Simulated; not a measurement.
## G0W0 on several functionals: MoS2 (P6_3/mmc)

How much of the starting functional survives in the G0W0 gap of MoS2 (P6_3/mmc)?

Calculated with an electronic-structure code; G0W0 on several functionals, plane waves, PAW.

This is a report of a sequence of runs, with most program output left out.

The database entry behind the starting cell differs from later determinations by our own check (about 0.3 % long), so it need not match the best structure at ambient conditions.

In doubt: masses and optical values from hybrid runs of this build are listed as unsure (steps 5, 6, 7), which bears on the screening that GW takes from such a start.

### Step 1. Set-up

It takes space group P6_3/mmc (No. 194, hexagonal). The conventional cell has a = 3.169 Å, b = 3.169 Å, c = 12.324 Å, α = 90.00°, β = 90.00°, γ = 120.00°. Nearest to Mo lie 6 S at 2.41 Å. S has 3 Mo at 2.41 Å nearest. Farther neighbours and most contacts between anions are not listed.

The cell and positions come from the Crystallography Open Database and are kept as given unless a step says otherwise. The default PAW set here is soft_2. Its files were made with PBE.

### Step 2. G0W0 on LDA

G0W0 replaces the xc potential by the self-energy, built once from these orbitals. Only a window of levels is corrected, while the sums run over the empty bands that the input names.

This step: G0W0 on LDA, plane waves, PAW.

File input.yaml:

```yaml
crystal:
  lattice:
    - [3.169, 0.0, 0.0]
    - [-1.5845, 2.7444345046, 0.0]
    - [0.0, 0.0, 12.324]
  atoms:
    - { symbol: Mo, position: [0.3333333333, 0.6666666667, 0.25] }
    - { symbol: Mo, position: [0.6666666667, 0.3333333333, 0.75] }
    - { symbol: S, position: [0.3333333333, 0.6666666667, 0.623] }
    - { symbol: S, position: [0.6666666667, 0.3333333333, 0.123] }
    - { symbol: S, position: [0.3333333333, 0.6666666667, 0.877] }
    - { symbol: S, position: [0.6666666667, 0.3333333333, 0.377] }
kpoints:
  mp_grid: { grid: [6, 6, 2] }
hamiltonian:
  xc: lda
scf:
  occupations: { method: fixed }
gw:
  n_empty_bands: 243
  ecut_chi: 100
  qp_bands: [v2, c2]
  qp_kpoints: band_edges
  screening: { model: contour_deformation }
```

Run with:

```sh
> dft run input.yaml --threads 3 --pin off --max-ram 92160MiB --backend cuda --events-out ev --progress --plain --runs-dir out --devices 1 --max-vram 13GiB
```

Elapsed: 14 s, on 1 × NVIDIA H100 80GB HBM3 (shared by 6 runs) with 3 threads of AMD EPYC 7R13 (Zen 3), shared host; peak memory 1.3 GiB; 16 s of CPU time.

This step gave:

```yaml
bands_summed: 269
rpa_eps_infinity_on_this_mesh_eigenvalues: 6.642, 15.55, 15.55
plane_waves_in_the_screening_matrix: 255
q_points_in_the_mesh: 72
g0w0_gap_on_the_mesh: 1.175 eV
k_of_the_valence_top: 0, 0, 0
k_of_the_conduction_bottom: 0.1667, 0.1667, 0
starting_gap_on_the_mesh: 0.8122 eV
z_at_the_valence_top: 0.7395
z_at_the_conduction_bottom: 0.7502
least_direct_g0w0_gap_on_the_computed_points: 2.062 eV
```

The gap on the mesh goes from 0.81 eV to 1.17 eV, a correction of +0.36 eV. Between the two edge states, bare exchange in place of the xc potential would open the gap by 4.77 eV, and correlation takes back 4.40 eV.

### Step 3. G0W0 on PBE

One-shot GW remembers its start. Another functional's orbitals and levels show by how much.

This step: G0W0 on PBE, plane waves, PAW.

input.yaml, as its differences from that of step 2:

```diff
@@ -15,3 +15,3 @@
 hamiltonian:
-  xc: lda
+  xc: pbe
 scf:
```

Elapsed: 19 s, on 1 × NVIDIA H100 80GB HBM3 (shared by 6 runs) with 3 threads; peak memory 1.3 GiB.

This step gave:

* bands summed: 269
* RPA ε∞ on this mesh (eigenvalues): 6.249, 15.26, 15.26
* plane waves in the screening matrix: 255
* q-points in the mesh: 72
* G0W0 gap on the mesh: 1.207 eV
* k of the valence top: 0, 0, 0
* k of the conduction bottom: 0.1667, 0.1667, 0
* starting gap on the mesh: 0.8857 eV
* Z at the valence top: 0.7392
* Z at the conduction bottom: 0.7492
* least direct G0W0 gap on the computed points: 2.079 eV

Against the run with 6×6×2 mesh, 243 empty bands, screening to 100 eV on LDA, the gap moves by +0.03 eV, while the start moved by +0.07 eV.

### Step 4. G0W0 on r2SCAN

This step: G0W0 on r2SCAN, plane waves, PAW.

input.yaml, as its differences from that of step 3:

```diff
@@ -15,3 +15,3 @@
 hamiltonian:
-  xc: pbe
+  xc: r2scan
 scf:
```

The job ended after 21 s (1 × NVIDIA H100 80GB HBM3 (shared by 6 runs) with 3 threads; peak memory 1.5 GiB).

This step gave:

* bands summed: 269
* RPA ε∞ on this mesh (eigenvalues): 5.790, 14.16, 14.16
* plane waves in the screening matrix: 255
* G0W0 gap on the mesh: 1.278 eV
* k of the valence top: 0, 0, 0
* k of the conduction bottom: 0.1667, 0.1667, 0
* starting gap on the mesh: 0.9903 eV
* least direct G0W0 gap on the computed points: 2.127 eV

Against the run with 6×6×2 mesh, 243 empty bands, screening to 100 eV on PBE, the gap moves by +0.07 eV, while the start moved by +0.10 eV.

### Step 5. G0W0 on HSE06

This step: G0W0 on HSE06, plane waves, PAW.

input.yaml, as its differences from that of step 4:

```diff
@@ -15,3 +15,3 @@
 hamiltonian:
-  xc: r2scan
+  xc: hse06
 scf:
```

Wall time 33 s (1 × NVIDIA H100 80GB HBM3 (shared by 6 runs) with 3 threads); peak memory 1.7 GiB.

This step gave:

```
bands summed                                 : 269
RPA ε∞ on this mesh (eigenvalues)            : 5.143, 12.04, 12.04
plane waves in the screening matrix          : 255
G0W0 gap on the mesh                         : 1.421 eV
k of the valence top                         : 0, 0, 0
k of the conduction bottom                   : 0.1667, 0.1667, 0
starting gap on the mesh                     : 1.444 eV
least direct G0W0 gap on the computed points : 2.233 eV
```

Against the run with 6×6×2 mesh, 243 empty bands, screening to 100 eV on r2SCAN, the gap moves by +0.14 eV, while the start moved by +0.45 eV.

### Step 6. G0W0 on PBE0

This step: G0W0 on PBE0, plane waves, PAW.

input.yaml, as its differences from that of step 5:

```diff
@@ -15,3 +15,3 @@
 hamiltonian:
-  xc: hse06
+  xc: pbe0
 scf:
```

It took 47 s on 1 × NVIDIA H100 80GB HBM3 (shared by 6 runs) with 3 threads; peak memory 1.7 GiB; 44 s of CPU time.

This step gave:

| Quantity | Value |
| --- | --- |
| bands summed | 269 |
| RPA ε∞ on this mesh (eigenvalues) | 4.746, 10.37, 10.37 |
| plane waves in the screening matrix | 255 |
| G0W0 gap on the mesh | 1.551 eV |
| k of the valence top | 0, 0, 0 |
| k of the conduction bottom | 0.1667, 0.1667, 0 |
| starting gap on the mesh | 2.111 eV |
| least direct G0W0 gap on the computed points | 2.359 eV |

Against the run with 6×6×2 mesh, 243 empty bands, screening to 100 eV on HSE06, the gap moves by +0.13 eV, while the start moved by +0.67 eV.

### Step 7. G0W0 on Hartree-Fock

This step: G0W0 on Hartree-Fock, plane waves, PAW.

input.yaml, as its differences from that of step 6:

```diff
@@ -15,3 +15,3 @@
 hamiltonian:
-  xc: pbe0
+  xc: hf
 scf:
```

Run time: 44 s. Hardware: 1 × NVIDIA H100 80GB HBM3 (shared by 6 runs) with 3 threads; peak memory 1.7 GiB.

This step gave:

```
bands summed                                 : 269
RPA ε∞ on this mesh (eigenvalues)            : 3.113, 5.496, 5.496
plane waves in the screening matrix          : 255
G0W0 gap on the mesh                         : 2.195 eV
k of the valence top                         : 0, 0, 0
k of the conduction bottom                   : 0.3333, 0.3333, 0
starting gap on the mesh                     : 5.652 eV
least direct G0W0 gap on the computed points : 2.783 eV
```

Against the run with 6×6×2 mesh, 243 empty bands, screening to 100 eV on PBE0, the gap moves by +0.64 eV, while the start moved by +3.54 eV.

### Step 8. Side by side

All on the 6×6×2 mesh with 243 empty bands and screening to 100 eV. Times are wall times on 1 × NVIDIA H100 80GB HBM3 (shared by 6 runs) with 3 threads of AMD EPYC 7R13 (Zen 3), shared host, good to a factor of about two.

| start | starting gap (eV) | shift (eV) | G0W0 gap (eV) | RPA ε∞ (harmonic mean) | Z (valence, conduction) | time |
| --- | --- | --- | --- | --- | --- | --- |
| LDA | 0.81 | +0.36 | 1.17 | 10.75 | 0.74, 0.75 | 14 s |
| PBE | 0.89 | +0.32 | 1.21 | 10.31 | 0.74, 0.75 | 19 s |
| r2SCAN | 0.99 | +0.29 | 1.28 | 9.56 | 0.75, 0.76 | 21 s |
| HSE06 | 1.44 | −0.02 | 1.42 | 8.32 | 0.77, 0.78 | 33 s |
| PBE0 | 2.11 | −0.56 | 1.55 | 7.44 | 0.78, 0.79 | 47 s |
| Hartree-Fock | 5.65 | −3.46 | 2.19 | 4.38 | 0.86, 0.85 | 44 s |

How the two edges are built up, in eV (the quasiparticle level is the starting level plus Σx plus Σc less Vxc):

| run | edge | start | Σx | Σc | Vxc | Z | QP |
| --- | --- | --- | --- | --- | --- | --- | --- |
| LDA | valence top | 10.67 | -19.68 | 0.59 | -19.35 | 0.74 | 10.92 |
| LDA | conduction bottom | 11.48 | -13.28 | -3.82 | -17.71 | 0.75 | 12.10 |
| PBE | valence top | 10.90 | -19.74 | 0.66 | -19.18 | 0.74 | 11.00 |
| PBE | conduction bottom | 11.78 | -13.37 | -3.77 | -17.56 | 0.75 | 12.21 |
| r2SCAN | valence top | 10.79 | -19.84 | 0.70 | -19.28 | 0.75 | 10.93 |
| r2SCAN | conduction bottom | 11.78 | -13.46 | -3.74 | -17.63 | 0.76 | 12.21 |
| HSE06 | valence top | 10.52 | -19.78 | 0.73 | -19.31 | 0.77 | 10.79 |
| HSE06 | conduction bottom | 11.97 | -13.13 | -3.69 | -17.06 | 0.78 | 12.21 |

For a hybrid start, Vxc holds its share of exact exchange.

### Step 9. Outcome

| Item | Value |
| --- | --- |
| G0W0@LDA | 1.17 eV (start 0.81 eV) |
| G0W0@PBE | 1.21 eV (start 0.89 eV) |
| G0W0@r2SCAN | 1.28 eV (start 0.99 eV) |
| G0W0@HSE06 | 1.42 eV (start 1.44 eV) |
| G0W0@PBE0 | 1.55 eV (start 2.11 eV) |
| G0W0@Hartree-Fock | 2.19 eV (start 5.65 eV) |
| known limits | not at the basis limit; no spin-orbit coupling; coarse k mesh |

What this shows: The starting gaps span 4.84 eV and the G0W0 gaps 1.02 eV. Between LDA and Hartree-Fock, 1.02 eV of the 4.84 eV survives, 21 %. Hartree-Fock screens less than LDA (ε∞ 4.38 against 10.75). Of the 1.02 eV by which its G0W0 gap is higher, the correlation part gives +0.71 eV, and exchange with the one-particle terms, which follow the orbitals, +0.31 eV. On PBE0 and Hartree-Fock the correction is negative: that start lies above its own G0W0 value. The smallest correction, −0.02 eV, is on HSE06, the start nearest to reproducing itself. Bands and cutoff are finite, so the gap is not at the basis limit. The miss can reach some tenths of an eV and take either sign; the mesh is an error of its own. The 6×6×2 mesh is coarse for this cell (its supercell is 19 Å along the shortest edge). The RPA ε∞ on it, from the LDA start, is 6.64 and 15.55; such meshes misread the long-range screening, most where the gap is narrow. The program warns that the mesh is coarse for exact exchange, which bears on the hybrid start's gap. The many-body steps are scalar-relativistic: spin-orbit coupling is not in them.

[Paths, hosts, dates, memory and timing lines, banners, echoed tables and standing remarks are left out of the program output.]

[Logs are printed without paths, hosts, clocks, repeated set-up lines and the standing remarks that a program may print on its own settings, such as how far it seeks lower states.]

[Runs of the session that timed out or met a known fault of the program may be left out.]

[Cells called generated may have been cut or substituted from an entry of the Crystallography Open Database or the Materials Project.]

[Hosts, paths, dates, database ids (printed as entryN), source tags and the programs' standing remarks are cut or masked in the printed files.]
